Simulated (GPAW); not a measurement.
# NiSn (P6_3/mmc): the Sn K absorption edge

What does one-electron theory with a core hole give for the Sn K edge of NiSn (P6_3/mmc)?

Program: GPAW 26.7.0. Level of theory: X-ray absorption from dipole matrix elements to empty bands, plane-wave PAW revPBE. Results are calculated unless marked as measured.

This is a report of a sequence of runs, with most program output left out.

### Step 1. Starting point

It takes space group P6_3/mmc (No. 194, hexagonal). Conventional cell: a = 4.048 Å, b = 4.048 Å, c = 5.123 Å, α = 90.00°, β = 90.00°, γ = 120.00°. Sn has 6 Ni at 2.67 Å nearest. Ni has 2 Ni at 2.56 Å and 6 Sn at 2.67 Å nearest. Farther neighbours are not listed.

Coordinates:

```cif
data_structure
_symmetry_space_group_name_H-M 'P 1'
_symmetry_Int_Tables_number 1
_cell_length_a 4.0480
_cell_length_b 4.0480
_cell_length_c 5.1230
_cell_angle_alpha 90.000
_cell_angle_beta 90.000
_cell_angle_gamma 120.000
_cell_volume 72.70
loop_
_atom_site_label
_atom_site_type_symbol
_atom_site_fract_x
_atom_site_fract_y
_atom_site_fract_z
_atom_site_occupancy
Sn1 Sn 0.66667 0.33333 0.75000 1
Sn2 Sn 0.33333 0.66667 0.25000 1
Ni3 Ni 0.00000 0.00000 0.50000 1
Ni4 Ni 0.00000 0.00000 0.00000 1
```

### Step 2. The field without a hole

A plain self-consistent run shows whether there is a gap and which moments survive; both decide the set-up of the core-hole run.

scf.py reads:

```python
import numpy as np
from ase import Atoms
from ase.parallel import parprint, paropen
from gpaw import GPAW, PW, FermiDirac, Mixer, MixerDif, setup_paths
from gpaw.test import gen
setup_paths.insert(0, '.')
gen('Sn', name='nch1s', xcname='revPBE', corehole=(1, 0, 0), write_xml=True)
from gpaw.mpi import world
world.barrier()

atoms = Atoms('Sn2Ni2',
    cell=[[4.048, 0, 0],
     [-2.024, 3.50567083, 0],
     [0, 0, 5.123]],
    scaled_positions=[[0.66666667, 0.33333333, 0.75],
     [0.33333333, 0.66666667, 0.25],
     [0, 0, 0.5],
     [0, 0, 0]],
    magmoms=[0.0, 0.0, 2.0, 2.0],
    pbc=True)
atoms.calc = calc = GPAW(legacy_gpaw=True, mode=PW(430), xc='revPBE', setups={0: 'nch1s'},
    kpts={'size': (7, 7, 5), 'gamma': True}, occupations=FermiDirac(0.05),
    charge=0, mixer=MixerDif(0.05, 8, 50), maxiter=150,
    convergence={'density': 0.0001}, txt='scf.txt')
energy = atoms.get_potential_energy() + calc.get_reference_energy()
ef = calc.get_fermi_level()
out = dict(energy=energy, fermi=ef, forces=atoms.get_forces().tolist(), magmoms=atoms.get_magnetic_moments().tolist())
parprint(f'all-electron energy {energy:.4f} eV, Fermi level {ef:.4f} eV')
ev = np.array([[calc.get_eigenvalues(k, s) for k in range(len(calc.get_ibz_k_points()))] for s in range(calc.get_number_of_spins())])
out['homo'], out['lumo'], out['counts'] = ev[ev < ef].max(), ev[ev > ef].min(), sorted(set((ev < ef).sum((0, 2)).tolist()))
out['filled'] = (ev[:, 0] < ef).sum(1).tolist()
import json
with paropen('out.json', 'w') as f:
    json.dump(out, f)
```

Started as:

```sh
OMP_NUM_THREADS=1 mpirun -n 4 gpaw python scf.py
```

Elapsed: 39 s, on 4 MPI ranks of Arm Neoverse V2, shared host; peak memory 0.29 GiB.

The mesh shows no gap, so the system is treated as a metal and the core electron is put at the Fermi level (neutral cell).

### Step 3. Spectrum without a core hole, Sn atom 1

This cheap baseline ignores the attraction of the hole: it shows the absorber's empty states as they are in the ground state. The data set with a hole of occupation 0 only carries the core orbital.

The absorber has 6 Ni at 2.67 Å (6-fold, site symmetry -6m2).

xas.py reads:

```python
import numpy as np
from ase import Atoms
from ase.parallel import parprint, paropen
from gpaw import GPAW, PW, FermiDirac, Mixer, MixerDif, setup_paths
from gpaw.test import gen
setup_paths.insert(0, '.')
gen('Sn', name='nch1s', xcname='revPBE', corehole=(1, 0, 0), write_xml=True)
from gpaw.mpi import world
world.barrier()

atoms = Atoms('Sn2Ni2',
    cell=[[4.048, 0, 0],
     [-2.024, 3.50567083, 0],
     [0, 0, 5.123]],
    scaled_positions=[[0.66666667, 0.33333333, 0.75],
     [0.33333333, 0.66666667, 0.25],
     [0, 0, 0.5],
     [0, 0, 0]],
    magmoms=[0.0, 0.0, 2.0, 2.0],
    pbc=True)
atoms.calc = calc = GPAW(legacy_gpaw=True, mode=PW(430), xc='revPBE', setups={0: 'nch1s'},
    kpts={'size': (10, 10, 7), 'gamma': True}, occupations=FermiDirac(0.1),
    charge=0, mixer=MixerDif(0.05, 8, 50), maxiter=150,
    convergence={'density': 0.0001}, txt='scf.txt')
energy = atoms.get_potential_energy() + calc.get_reference_energy()
ef = calc.get_fermi_level()
out = dict(energy=energy, fermi=ef, forces=atoms.get_forces().tolist(), magmoms=atoms.get_magnetic_moments().tolist())
parprint(f'all-electron energy {energy:.4f} eV, Fermi level {ef:.4f} eV')
ev = np.array([[calc.get_eigenvalues(k, s) for k in range(len(calc.get_ibz_k_points()))] for s in range(calc.get_number_of_spins())])
out['homo'], out['lumo'], out['counts'] = ev[ev < ef].max(), ev[ev > ef].min(), sorted(set((ev < ef).sum((0, 2)).tolist()))
out['filled'] = (ev[:, 0] < ef).sum(1).tolist()

from ase.units import Ha
from gpaw.xas import dipole_matrix_elements
nb = int(calc.get_number_of_electrons() / 2) + 56
top, nb = nb, nb + 8 + nb // 12
nscf = calc.fixed_density(kpts={'size': (7, 7, 5), 'gamma': True}, nbands=nb,
    convergence={'bands': top, 'eigenstates': 1e-5}, maxiter=60, txt='nscf.txt')
cell = atoms.cell.array
ops = [cell.T @ U.T @ np.linalg.inv(cell.T) for U in nscf.wfs.kd.symmetry.op_scc]
E = np.arange(-25, 34, 0.1)
fwhm = np.interp(E, [4, 25], [8.49, 8.49])
Y, X, zero, highest = 0, 0, 1e9, 1e9
for spin in range(nscf.get_number_of_spins()):
    wfs = nscf.wfs
    A = dipole_matrix_elements(wfs.setups[0])
    eps = np.zeros((wfs.kd.nibzkpts, nb))
    d = np.zeros((3, A.shape[1], wfs.kd.nibzkpts, nb), complex)
    for kpt in wfs.kpt_u:
        if kpt.s == spin and 0 in kpt.P_ani:
            eps[kpt.k] = kpt.eps_n * Ha
            d[:, :, kpt.k] = (kpt.weight * wfs.nspins / 2) ** 0.5 * np.inner(A, kpt.P_ani[0])
    world.sum(eps)
    world.sum(d)
    T = np.einsum('amkn,bmkn->abkn', d, d.conj()).real
    T = sum(np.einsum('ai,ijkn,bj->abkn', R, T, R) for R in ops) / len(ops)
    empty = eps > ef
    zero, highest = min(zero, eps[empty].min()), min(highest, eps[:, top - 1].min())
    lines = [(eps, T, empty)] if spin == 0 else lines + [(eps, T, empty)]
for eps, T, empty in lines:
    f = np.einsum('aakn->akn', T).reshape(3, -1)
    x = eps.ravel() - zero
    w = np.interp(x, E, fwhm) / 2.35482
    g = np.exp(-0.5 * ((E[:, None] - x) / w) ** 2) / (w * (2 * np.pi) ** 0.5)
    Y = Y + (f * empty.ravel()) @ g.T
    X = X + (f * ~empty.ravel()) @ g.T
out.update(E=E.round(2).tolist(), xas=Y.tolist(), xes=X.tolist(), zero=zero, valid=highest - zero, nk=len(eps), nb=nb)
for i in range(0, len(E), 10):
    parprint(f'{E[i]:7.2f}', *(f'{v:10.3e}' for v in Y[:, i]))
import json
with paropen('out.json', 'w') as f:
    json.dump(out, f)
```

Started as:

```sh
OMP_NUM_THREADS=1 mpirun -n 4 gpaw python xas.py
```

Run time: 2.3 min. Hardware: 4 MPI ranks; peak memory 0.6 GiB; 9.4 min of CPU time.

The Sn K spectrum, Sn atom 1, no core hole (energy from the lowest empty level; intensity scaled to a mean of 1 over the first 20 eV; polarised curves are means over the symmetry-equivalent atoms):

| E (eV) | isotropic | ε ⊥ c | ε ∥ c |
| --- | --- | --- | --- |
| -2.0 | 0.30 | 0.28 | 0.34 |
| -1.4 | 0.36 | 0.33 | 0.42 |
| -0.8 | 0.43 | 0.40 | 0.50 |
| -0.2 | 0.51 | 0.47 | 0.59 |
| 0.4 | 0.58 | 0.54 | 0.68 |
| 1.0 | 0.66 | 0.61 | 0.76 |
| 1.6 | 0.73 | 0.67 | 0.85 |
| 2.2 | 0.80 | 0.74 | 0.92 |
| 2.8 | 0.86 | 0.80 | 0.99 |
| 3.4 | 0.92 | 0.85 | 1.04 |
| 4.0 | 0.96 | 0.90 | 1.08 |
| 4.6 | 1.00 | 0.95 | 1.11 |
| 5.2 | 1.03 | 0.98 | 1.12 |
| 5.8 | 1.04 | 1.01 | 1.11 |
| 6.4 | 1.06 | 1.03 | 1.10 |
| 7.0 | 1.06 | 1.05 | 1.08 |
| 7.6 | 1.06 | 1.07 | 1.05 |
| 8.2 | 1.06 | 1.08 | 1.02 |
| 8.8 | 1.06 | 1.09 | 0.99 |
| 9.4 | 1.06 | 1.10 | 0.97 |
| 10.0 | 1.06 | 1.11 | 0.95 |
| 10.6 | 1.06 | 1.12 | 0.94 |
| 11.2 | 1.06 | 1.12 | 0.94 |
| 11.8 | 1.07 | 1.13 | 0.94 |
| 12.4 | 1.07 | 1.13 | 0.95 |
| 13.0 | 1.08 | 1.13 | 0.97 |
| 13.6 | 1.08 | 1.13 | 0.99 |
| 14.2 | 1.08 | 1.12 | 1.01 |
| 14.8 | 1.08 | 1.11 | 1.03 |
| 15.4 | 1.08 | 1.10 | 1.05 |
| 16.0 | 1.08 | 1.08 | 1.07 |
| 16.6 | 1.07 | 1.06 | 1.08 |
| 17.2 | 1.06 | 1.04 | 1.10 |
| 17.8 | 1.05 | 1.02 | 1.10 |
| 18.4 | 1.04 | 1.00 | 1.10 |
| 19.0 | 1.02 | 0.98 | 1.10 |
| 19.6 | 1.01 | 0.97 | 1.10 |
| 20.2 | 1.00 | 0.95 | 1.09 |
| 20.8 | 0.98 | 0.94 | 1.08 |
| 21.4 | 0.97 | 0.92 | 1.07 |
| 22.0 | 0.96 | 0.92 | 1.05 |
| 22.6 | 0.95 | 0.91 | 1.03 |
| 23.2 | 0.94 | 0.90 | 1.01 |
| 23.8 | 0.93 | 0.90 | 0.98 |
| 24.4 | 0.91 | 0.89 | 0.95 |
| 25.0 | 0.90 | 0.89 | 0.92 |
| 25.6 | 0.89 | 0.89 | 0.89 |
| 26.2 | 0.88 | 0.89 | 0.86 |
| 26.8 | 0.87 | 0.88 | 0.83 |
| 27.4 | 0.86 | 0.88 | 0.80 |
| 28.0 | 0.85 | 0.88 | 0.78 |
| 28.6 | 0.84 | 0.88 | 0.76 |
| 29.2 | 0.84 | 0.88 | 0.75 |
| 29.8 | 0.83 | 0.88 | 0.74 |
| 30.4 | 0.83 | 0.88 | 0.74 |
| 31.0 | 0.83 | 0.88 | 0.74 |
| 31.6 | 0.83 | 0.88 | 0.74 |

Main maxima below 30 eV (height): 14.8 eV (1.08). A K edge sees empty p states on the absorber.

The same matrix elements for filled bands give the Sn K emission of Sn atom 1 (ground-state approximation; energy from the lowest empty level, largest value 1):

| E (eV) | emission |
| --- | --- |
| -24.00 | 0.00 |
| -23.25 | 0.00 |
| -22.50 | 0.00 |
| -21.75 | 0.00 |
| -21.00 | 0.00 |
| -20.25 | 0.00 |
| -19.50 | 0.00 |
| -18.75 | 0.00 |
| -18.00 | 0.00 |
| -17.25 | 0.00 |
| -16.50 | 0.00 |
| -15.75 | 0.01 |
| -15.00 | 0.01 |
| -14.25 | 0.02 |
| -13.50 | 0.03 |
| -12.75 | 0.05 |
| -12.00 | 0.07 |
| -11.25 | 0.11 |
| -10.50 | 0.15 |
| -9.75 | 0.21 |
| -9.00 | 0.28 |
| -8.25 | 0.37 |
| -7.50 | 0.48 |
| -6.75 | 0.59 |
| -6.00 | 0.70 |
| -5.25 | 0.81 |
| -4.50 | 0.90 |
| -3.75 | 0.96 |
| -3.00 | 1.00 |
| -2.25 | 0.99 |
| -1.50 | 0.96 |
| -0.75 | 0.89 |
| 0.00 | 0.79 |
| 0.75 | 0.68 |
| 1.50 | 0.57 |
| 2.25 | 0.45 |
| 3.00 | 0.35 |

Emission maxima: -2.6 eV (1.00).

### Step 4. Supercell without a hole, the energy reference

The photon energy needs a difference of total energies, so the cell and mesh of the coming hole run are first run without a hole.

Changes to scf.py since step 2:

```diff
@@ -10,14 +10,22 @@
 
-atoms = Atoms('Sn2Ni2',
-    cell=[[4.048, 0, 0],
-     [-2.024, 3.50567083, 0],
-     [0, 0, 5.123]],
-    scaled_positions=[[0.66666667, 0.33333333, 0.75],
-     [0.33333333, 0.66666667, 0.25],
-     [0, 0, 0.5],
-     [0, 0, 0]],
-    magmoms=[0.0, 0.0, 2.0, 2.0],
+atoms = Atoms('Sn6Ni6',
+    cell=[[2.024, 3.50567083, -5.123],
+     [2.024, -3.50567083, -5.123],
+     [-4.048, 0, -5.123]],
+    scaled_positions=[[0.08333333, 0.75, 0.41666667],
+     [0.41666667, 0.08333333, 0.75],
+     [0.75, 0.41666667, 0.08333333],
+     [0.25, 0.58333333, 0.91666667],
+     [0.58333333, 0.91666667, 0.25],
+     [0.91666667, 0.25, 0.58333333],
+     [0.83333333, 0.83333333, 0.83333333],
+     [0.16666667, 0.16666667, 0.16666667],
+     [0.5, 0.5, 0.5],
+     [0, 0, 0],
+     [0.33333333, 0.33333333, 0.33333333],
+     [0.66666667, 0.66666667, 0.66666667]],
+    magmoms=[0.0, 0.0, 0.0, 0.0, 0.0, 0.0, 2.0, 2.0, 2.0, 2.0, 2.0, 2.0],
     pbc=True)
 atoms.calc = calc = GPAW(legacy_gpaw=True, mode=PW(430), xc='revPBE', setups={0: 'nch1s'},
-    kpts={'size': (7, 7, 5), 'gamma': True}, occupations=FermiDirac(0.05),
+    kpts={'size': (5, 5, 5), 'gamma': True}, occupations=FermiDirac(0.1),
     charge=0, mixer=MixerDif(0.05, 8, 50), maxiter=150,
```

Started as:

```sh
OMP_NUM_THREADS=1 mpirun -n 4 gpaw python scf.py
```

Wall time 6.8 min (4 MPI ranks); peak memory 0.8 GiB; 27 min of CPU time.

Reference energy: -1256400.640 eV with the cores included.

### Step 5. Spectrum with XCH, Sn atom 1

The holes are 6.5 Å apart. In GPAW the data set carries the hole's charge, so charge=0 means a charged cell and charge=-1 a neutral one. The excited electron is kept in the cell, where it fills the lowest empty states and screens the hole. After the field has converged, empty bands are computed with the density fixed and the dipole matrix elements are summed.

Changes to xas.py since step 3:

```diff
@@ -6,3 +6,3 @@
 setup_paths.insert(0, '.')
-gen('Sn', name='nch1s', xcname='revPBE', corehole=(1, 0, 0), write_xml=True)
+gen('Sn', name='fch1s', xcname='revPBE', corehole=(1, 0, 1), write_xml=True)
 from gpaw.mpi import world
@@ -10,15 +10,23 @@
 
-atoms = Atoms('Sn2Ni2',
-    cell=[[4.048, 0, 0],
-     [-2.024, 3.50567083, 0],
-     [0, 0, 5.123]],
-    scaled_positions=[[0.66666667, 0.33333333, 0.75],
-     [0.33333333, 0.66666667, 0.25],
-     [0, 0, 0.5],
-     [0, 0, 0]],
-    magmoms=[0.0, 0.0, 2.0, 2.0],
+atoms = Atoms('Sn6Ni6',
+    cell=[[2.024, 3.50567083, -5.123],
+     [2.024, -3.50567083, -5.123],
+     [-4.048, 0, -5.123]],
+    scaled_positions=[[0.08333333, 0.75, 0.41666667],
+     [0.41666667, 0.08333333, 0.75],
+     [0.75, 0.41666667, 0.08333333],
+     [0.25, 0.58333333, 0.91666667],
+     [0.58333333, 0.91666667, 0.25],
+     [0.91666667, 0.25, 0.58333333],
+     [0.83333333, 0.83333333, 0.83333333],
+     [0.16666667, 0.16666667, 0.16666667],
+     [0.5, 0.5, 0.5],
+     [0, 0, 0],
+     [0.33333333, 0.33333333, 0.33333333],
+     [0.66666667, 0.66666667, 0.66666667]],
+    magmoms=[0.0, 0.0, 0.0, 0.0, 0.0, 0.0, 2.0, 2.0, 2.0, 2.0, 2.0, 2.0],
     pbc=True)
-atoms.calc = calc = GPAW(legacy_gpaw=True, mode=PW(430), xc='revPBE', setups={0: 'nch1s'},
-    kpts={'size': (10, 10, 7), 'gamma': True}, occupations=FermiDirac(0.1),
-    charge=0, mixer=MixerDif(0.05, 8, 50), maxiter=150,
+atoms.calc = calc = GPAW(legacy_gpaw=True, mode=PW(430), xc='revPBE', setups={0: 'fch1s'},
+    kpts={'size': (5, 5, 5), 'gamma': True}, occupations=FermiDirac(0.1),
+    charge=-1, mixer=MixerDif(0.05, 8, 50), maxiter=150,
     convergence={'density': 0.0001}, txt='scf.txt')
@@ -34,5 +42,5 @@
 from gpaw.xas import dipole_matrix_elements
-nb = int(calc.get_number_of_electrons() / 2) + 56
+nb = int(calc.get_number_of_electrons() / 2) + 162
 top, nb = nb, nb + 8 + nb // 12
-nscf = calc.fixed_density(kpts={'size': (7, 7, 5), 'gamma': True}, nbands=nb,
+nscf = calc.fixed_density(kpts={'size': (5, 5, 5), 'gamma': True}, nbands=nb,
     convergence={'bands': top, 'eigenstates': 1e-5}, maxiter=60, txt='nscf.txt')
@@ -40,3 +48,3 @@
 ops = [cell.T @ U.T @ np.linalg.inv(cell.T) for U in nscf.wfs.kd.symmetry.op_scc]
-E = np.arange(-25, 34, 0.1)
+E = np.arange(-6, 34, 0.1)
 fwhm = np.interp(E, [4, 25], [8.49, 8.49])
```

Started as:

```sh
OMP_NUM_THREADS=1 mpirun -n 4 gpaw python xas.py
```

The job ended after 23 min (4 MPI ranks; peak memory 1.7 GiB; 1.6 h of CPU time).

The Sn K spectrum, Sn atom 1, excited-electron core hole (neutral cell) (energy from the lowest empty level; intensity scaled to a mean of 1 over the first 20 eV; polarised curves are means over the symmetry-equivalent atoms):

| E (eV) | isotropic | ε ⊥ c | ε ∥ c |
| --- | --- | --- | --- |
| -2.00 | 0.36 | 0.33 | 0.42 |
| -1.25 | 0.45 | 0.42 | 0.53 |
| -0.50 | 0.55 | 0.51 | 0.64 |
| 0.25 | 0.66 | 0.61 | 0.75 |
| 1.00 | 0.76 | 0.71 | 0.86 |
| 1.75 | 0.85 | 0.80 | 0.96 |
| 2.50 | 0.93 | 0.88 | 1.03 |
| 3.25 | 0.99 | 0.95 | 1.08 |
| 4.00 | 1.04 | 1.00 | 1.10 |
| 4.75 | 1.06 | 1.04 | 1.10 |
| 5.50 | 1.08 | 1.07 | 1.08 |
| 6.25 | 1.08 | 1.09 | 1.05 |
| 7.00 | 1.07 | 1.10 | 1.01 |
| 7.75 | 1.07 | 1.11 | 0.98 |
| 8.50 | 1.06 | 1.11 | 0.94 |
| 9.25 | 1.05 | 1.11 | 0.92 |
| 10.00 | 1.05 | 1.11 | 0.91 |
| 10.75 | 1.04 | 1.11 | 0.92 |
| 11.50 | 1.05 | 1.10 | 0.93 |
| 12.25 | 1.05 | 1.09 | 0.95 |
| 13.00 | 1.05 | 1.08 | 0.98 |
| 13.75 | 1.05 | 1.07 | 1.00 |
| 14.50 | 1.04 | 1.05 | 1.02 |
| 15.25 | 1.03 | 1.02 | 1.04 |
| 16.00 | 1.02 | 1.00 | 1.05 |
| 16.75 | 1.00 | 0.97 | 1.06 |
| 17.50 | 0.98 | 0.94 | 1.06 |
| 18.25 | 0.96 | 0.92 | 1.05 |
| 19.00 | 0.95 | 0.90 | 1.04 |
| 19.75 | 0.93 | 0.88 | 1.03 |
| 20.50 | 0.92 | 0.87 | 1.01 |
| 21.25 | 0.90 | 0.86 | 0.99 |
| 22.00 | 0.89 | 0.85 | 0.96 |
| 22.75 | 0.88 | 0.85 | 0.93 |
| 23.50 | 0.86 | 0.85 | 0.89 |
| 24.25 | 0.85 | 0.85 | 0.86 |
| 25.00 | 0.84 | 0.85 | 0.82 |
| 25.75 | 0.83 | 0.85 | 0.79 |
| 26.50 | 0.82 | 0.85 | 0.76 |
| 27.25 | 0.81 | 0.85 | 0.73 |
| 28.00 | 0.81 | 0.85 | 0.72 |
| 28.75 | 0.81 | 0.85 | 0.71 |
| 29.50 | 0.81 | 0.85 | 0.71 |
| 30.25 | 0.81 | 0.86 | 0.72 |
| 31.00 | 0.82 | 0.86 | 0.74 |
| 31.75 | 0.82 | 0.86 | 0.76 |

Main maxima below 30 eV (height): 6.0 eV (1.08). 

### Step 6. Reference energy of the cell

The cell and mesh change for the next run, so it gets a reference energy of its own.

scf.py reads:

```python
import numpy as np
from ase import Atoms
from ase.parallel import parprint, paropen
from gpaw import GPAW, PW, FermiDirac, Mixer, MixerDif, setup_paths
from gpaw.test import gen
setup_paths.insert(0, '.')
gen('Sn', name='nch1s', xcname='revPBE', corehole=(1, 0, 0), write_xml=True)
from gpaw.mpi import world
world.barrier()

atoms = Atoms('Sn2Ni2',
    cell=[[2.024, -3.50567083, 0],
     [-2.024, -3.50567083, 0],
     [0, 0, -5.123]],
    scaled_positions=[[0.33333333, 0.33333333, 0.25],
     [0.66666667, 0.66666667, 0.75],
     [0, 0, 0.5],
     [0, 0, 0]],
    magmoms=[0.0, 0.0, 2.0, 2.0],
    pbc=True)
atoms.calc = calc = GPAW(legacy_gpaw=True, mode=PW(430), xc='revPBE', setups={0: 'nch1s'},
    kpts={'size': (7, 7, 5), 'gamma': True}, occupations=FermiDirac(0.1),
    charge=0, mixer=MixerDif(0.05, 8, 50), maxiter=150,
    convergence={'density': 0.0001}, txt='scf.txt')
energy = atoms.get_potential_energy() + calc.get_reference_energy()
ef = calc.get_fermi_level()
out = dict(energy=energy, fermi=ef, forces=atoms.get_forces().tolist(), magmoms=atoms.get_magnetic_moments().tolist())
parprint(f'all-electron energy {energy:.4f} eV, Fermi level {ef:.4f} eV')
ev = np.array([[calc.get_eigenvalues(k, s) for k in range(len(calc.get_ibz_k_points()))] for s in range(calc.get_number_of_spins())])
out['homo'], out['lumo'], out['counts'] = ev[ev < ef].max(), ev[ev > ef].min(), sorted(set((ev < ef).sum((0, 2)).tolist()))
out['filled'] = (ev[:, 0] < ef).sum(1).tolist()
import json
with paropen('out.json', 'w') as f:
    json.dump(out, f)
```

Started as:

```sh
OMP_NUM_THREADS=1 mpirun -n 4 gpaw python scf.py
```

Elapsed: 34 s, on 4 MPI ranks; peak memory 0.29 GiB; 2.2 min of CPU time.

[end of part 1 of 2]

[Logs are printed without paths, hosts, clocks, repeated set-up lines and the standing remarks that a program may print on its own settings, such as how far it seeks lower states.]

[Hosts, paths, dates, database ids (printed as entryN), source tags and the programs' standing remarks are cut or masked in the printed files.]

[Lists of maxima count a maximum above −3 eV only where it reaches 4 % of the highest in the window and stands out from its surroundings by 2 % of it (1.5 % where it reaches 55 %); shoulders and weaker maxima are passed over, and of the rest the first, up to two pre-edge ones and the few strongest are named.]
